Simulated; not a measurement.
# EuFe2As2: parallel and opposed starts

Wanted: the moments of EuFe2As2 and the energy of each order that was tried.

Program: an electronic-structure code. Level of theory: LDA with U = 6 eV on Eu f; plane-wave spin-polarised DFT, collinear, default PAW files, self-consistent single point. Results are calculated unless marked as measured.

This is a report of a sequence of runs, with most program output left out.

## (1) Set-up

Symmetry: I4/mmm, No. 139, tetragonal system. Conventional cell: a = 3.906 Å, b = 3.906 Å, c = 12.125 Å, α = 90.00°, β = 90.00°, γ = 90.00°. Nearest to Eu lie 8 As at 3.23 Å and 8 Fe at 3.61 Å. Nearest to Fe lie 4 As at 2.38 Å and 4 Fe at 2.76 Å and 4 Eu at 3.61 Å. As has 4 Fe at 2.38 Å and 4 Eu at 3.23 Å nearest. Farther neighbours are not listed.

## (2) Start 1: ferro +++

The first start has every moment pointing the same way.

File input.yaml:

```yaml
crystal:
  lattice:
    - [-1.9531, 1.9531, 6.06235]
    - [1.9531, -1.9531, 6.06235]
    - [1.9531, 1.9531, -6.06235]
  atoms:
    - { symbol: Eu, position: [0.0, 0.0, 0.0], spin: 7.0 }
    - { symbol: Fe, position: [0.25, 0.75, 0.5], spin: 2.8 }
    - { symbol: Fe, position: [0.75, 0.25, 0.5], spin: 2.8 }
    - { symbol: As, position: [0.3625, 0.3625, 0.0] }
    - { symbol: As, position: [0.6375, 0.6375, 0.0] }
magnetization:
  spin_polarized: true
kpoints:
  mp_grid: { grid: [14, 14, 14] }
hamiltonian:
  xc: lda
  hubbard:
    sites: [{ species: Eu, l: f, u_eff: 6.0 }]
    projectors: ortho-atomic
scf:
  occupations: { method: fermi_dirac, width: 0.1 }
  lower_state_search: "off"
checkpoint:
  write: ground.run
  compress: false
  write_wavefunctions: false
  write_every: 100000
```

Started as:

```bash
$ dft run input.yaml --threads 4 --pin off --max-ram 8192MiB --backend cpu --events-out ev --progress --plain --runs-dir out
```

The job ended after 89 s (4 threads of Arm Neoverse V2, shared host; peak memory 2 GiB).

Site moment by atom:

```
atom  site moment (μB)
 Eu1              6.93
 Fe2              0.49
 Fe3              0.49
 As4             -0.03
 As5             -0.03
```

The run ends ferromagnetic, with moments up to 6.93 μB.

## (3) Run 2 (ferri ++−)

Opposed moments come next; the k mesh has the same density, so that energies compare.

Changes to input.yaml since step 2:

```diff
@@ -8,3 +8,3 @@
     - { symbol: Fe, position: [0.25, 0.75, 0.5], spin: 2.8 }
-    - { symbol: Fe, position: [0.75, 0.25, 0.5], spin: 2.8 }
+    - { symbol: Fe, position: [0.75, 0.25, 0.5], spin: -2.8 }
     - { symbol: As, position: [0.3625, 0.3625, 0.0] }
```

Run time: 2.2 min. Hardware: 4 threads; peak memory 2.1 GiB; 8.3 min of CPU time.

Site moment by atom:

```csv
atom,site moment (μB)
Eu1,6.93
Fe2,1.21
Fe3,-1.18
As4,-0.01
As5,-0.01
```

The run ends ferrimagnetic, with moments up to 6.93 μB, 3.19 meV an atom below the first run in free energy.

## (4) Order 3, typed as antiferro q=(1/2,1/2,1/2) +−+−−+

Wavevectors q are in fractions of the reciprocal vectors of the first cell as typed.

The cell is doubled to 10 atoms to hold this order.

input.yaml, the sections that differ from step 3:

```yaml
crystal:
  lattice:
    - [-3.9062, 3.9062, 12.1247]
    - [0.0, 0.0, 12.1247]
    - [0.0, 3.9062, 0.0]
  atoms:
    - { symbol: Eu, position: [0.0, 0.0, 0.0], spin: 7.0 }
    - { symbol: Eu, position: [0.5, 0.0, 0.0], spin: -7.0 }
    - { symbol: Fe, position: [0.5, 0.75, 0.5], spin: 2.8 }
    - { symbol: Fe, position: [0.0, 0.75, 0.5], spin: -2.8 }
    - { symbol: Fe, position: [0.0, 0.25, 0.5], spin: -2.8 }
    - { symbol: Fe, position: [0.5, 0.25, 0.5], spin: 2.8 }
    - { symbol: As, position: [0.0, 0.3625, 0.0] }
    - { symbol: As, position: [0.5, 0.3625, 0.0] }
    - { symbol: As, position: [0.0, 0.6375, 0.0] }
    - { symbol: As, position: [0.5, 0.6375, 0.0] }
kpoints:
  mp_grid: { grid: [7, 14, 14] }
# magnetization, hamiltonian, scf, checkpoint: as in step 3
```

Wall time 3.2 min (4 threads); peak memory 6.3 GiB.

Site moment by atom:

```
atom  site moment (μB)
 Eu1              6.93
 Eu2             -6.93
 Fe3              1.08
 Fe4             -1.08
 Fe5             -1.08
 Fe6              1.08
 As7              0.01
 As8             -0.01
 As9              0.01
As10             -0.01
```

The run ends antiferromagnetic, with moments up to 6.93 μB, 1.16 meV an atom below the first run in free energy.

## (5) Start 4: antiferro q=(0,1/2,0) +−−++−

A self-consistent run from these starting moments shows which magnetic state they lead to.

The cell is doubled to 10 atoms to hold this order.

This run holds the same structure in another cell (a 13.324 → 6.662 Å, b 12.125 → 13.324 Å, c 3.906 → 6.662 Å, α 90.0 → 145.9°, β 73.0 → 145.9°, γ 24.5 → 49.0°).

input.yaml, the sections that differ from step 4:

```yaml
crystal:
  lattice:
    - [-1.9531, 1.9531, 6.06235]
    - [3.9062, -3.9062, 12.1247]
    - [1.9531, 1.9531, -6.06235]
  atoms:
    - { symbol: Eu, position: [0.0, 0.0, 0.0], spin: 7.0 }
    - { symbol: Eu, position: [0.0, 0.5, 0.0], spin: -7.0 }
    - { symbol: Fe, position: [0.25, 0.375, 0.5], spin: -2.8 }
    - { symbol: Fe, position: [0.25, 0.875, 0.5], spin: 2.8 }
    - { symbol: Fe, position: [0.75, 0.125, 0.5], spin: 2.8 }
    - { symbol: Fe, position: [0.75, 0.625, 0.5], spin: -2.8 }
    - { symbol: As, position: [0.3625, 0.18125, 0.0] }
    - { symbol: As, position: [0.3625, 0.68125, 0.0] }
    - { symbol: As, position: [0.6375, 0.31875, 0.0] }
    - { symbol: As, position: [0.6375, 0.81875, 0.0] }
kpoints:
  mp_grid: { grid: [14, 7, 14] }
# magnetization, hamiltonian, scf, checkpoint: as in step 4
```

The job ended after 5.4 min (4 threads; peak memory 7.7 GiB).

The run ends antiferromagnetic, with moments up to 6.91 μB, 1.63 meV an atom below the first run in free energy.

## (6) Start 5: antiferro q=(0,1/2,0) +−+−−+

The density is converged from the given moments; the state reached depends on that start.

The cell is doubled to 10 atoms to hold this order.

input.yaml, the sections that differ from step 5:

```yaml
crystal:
  lattice:
    - [-1.9531, 1.9531, 6.06235]
    - [3.9062, -3.9062, 12.1247]
    - [1.9531, 1.9531, -6.06235]
  atoms:
    - { symbol: Eu, position: [0.0, 0.0, 0.0], spin: 7.0 }
    - { symbol: Eu, position: [0.0, 0.5, 0.0], spin: -7.0 }
    - { symbol: Fe, position: [0.25, 0.375, 0.5], spin: 2.8 }
    - { symbol: Fe, position: [0.25, 0.875, 0.5], spin: -2.8 }
    - { symbol: Fe, position: [0.75, 0.125, 0.5], spin: -2.8 }
    - { symbol: Fe, position: [0.75, 0.625, 0.5], spin: 2.8 }
    - { symbol: As, position: [0.3625, 0.18125, 0.0] }
    - { symbol: As, position: [0.3625, 0.68125, 0.0] }
    - { symbol: As, position: [0.6375, 0.31875, 0.0] }
    - { symbol: As, position: [0.6375, 0.81875, 0.0] }
# magnetization, kpoints, hamiltonian, scf, checkpoint: as in step 5
```

The job ended after 5.2 min (4 threads; peak memory 7.7 GiB; 20 min of CPU time).

The run ends antiferromagnetic, with moments up to 6.92 μB, 5.81 meV an atom below the first run in free energy.

## (7) The states side by side

Lowest of the starts tried; no proof of the ground state. Ranking, by row:

| typed order | final state | order kept | energy over the lowest (meV an atom) | energy (meV a magnetic atom) | largest moment (μB) | net moment (μB a cell) | atoms |
| --- | --- | --- | --- | --- | --- | --- | --- |
| antiferro q=(0,1/2,0) +-+--+ | antiferromagnetic | yes | 0 | 0 | 6.923 | 0 | 10 |
| ferri ++- | ferrimagnetic | yes | 2.622 | 4.371 | 6.928 | 7.11 | 5 |
| antiferro q=(0,1/2,0) +--++- | antiferromagnetic | yes | 4.187 | 6.979 | 6.908 | 0 | 10 |
| antiferro q=(1/2,1/2,1/2) +-+--+ | antiferromagnetic | yes | 4.656 | 7.759 | 6.925 | 0 | 10 |
| ferro +++ | ferromagnetic | yes | 5.815 | 9.691 | 6.927 | 8.031 | 5 |

## (8) What came out

| Quantity | Value |
| --- | --- |
| lowest state found | antiferromagnetic (typed antiferro q=(0,1/2,0) +−+−−+) |
| largest site moment in that state | 6.92 μB |
| net moment a cell in that state | 0 μB |
| next state | ferrimagnetic, 4.37 meV a magnetic atom higher |

**Reading.** Of the runs that finished, the antiferromagnetic state from the start «antiferro q=(0,1/2,0) +−+−−+» lies lowest, with moments up to 6.92 μB, 4.4 meV a magnetic atom below the next, a ferrimagnetic state. The moment on Fe2 and its copies runs from 0.49 to 1.21 μB over the orders, so it hangs on the order, and a model of rigid spins is rough.

To bear in mind: Only free energies at a smearing of 0.1 eV are compared; with states at the Fermi level the differences shift at zero width. Only 5 distinct collinear end states were compared; further patterns, canted and longer-period orders are not in the ranking. The cell is a database entry; whether it is the phase that this substance takes at low temperature was not checked, so the results belong to this structure alone. The program's own search for lower states was off in the run that this rests on. The 4f shell is half filled, so it carries no orbital moment to first order.

[Logs and program files are shortened in this print: banners, set-up blocks, solver, clock and traceback lines can be left out without a mark of their own.]

[Logs are printed without paths, hosts, clocks, repeated set-up lines and the standing remarks that a program may print on its own settings, such as how far it seeks lower states.]

[Hosts, paths, dates, database ids (printed as entryN), source tags and the programs' standing remarks are cut or masked in the printed files.]

[Where a cell is said to come from a database of computed structures, the database is the Materials Project.]
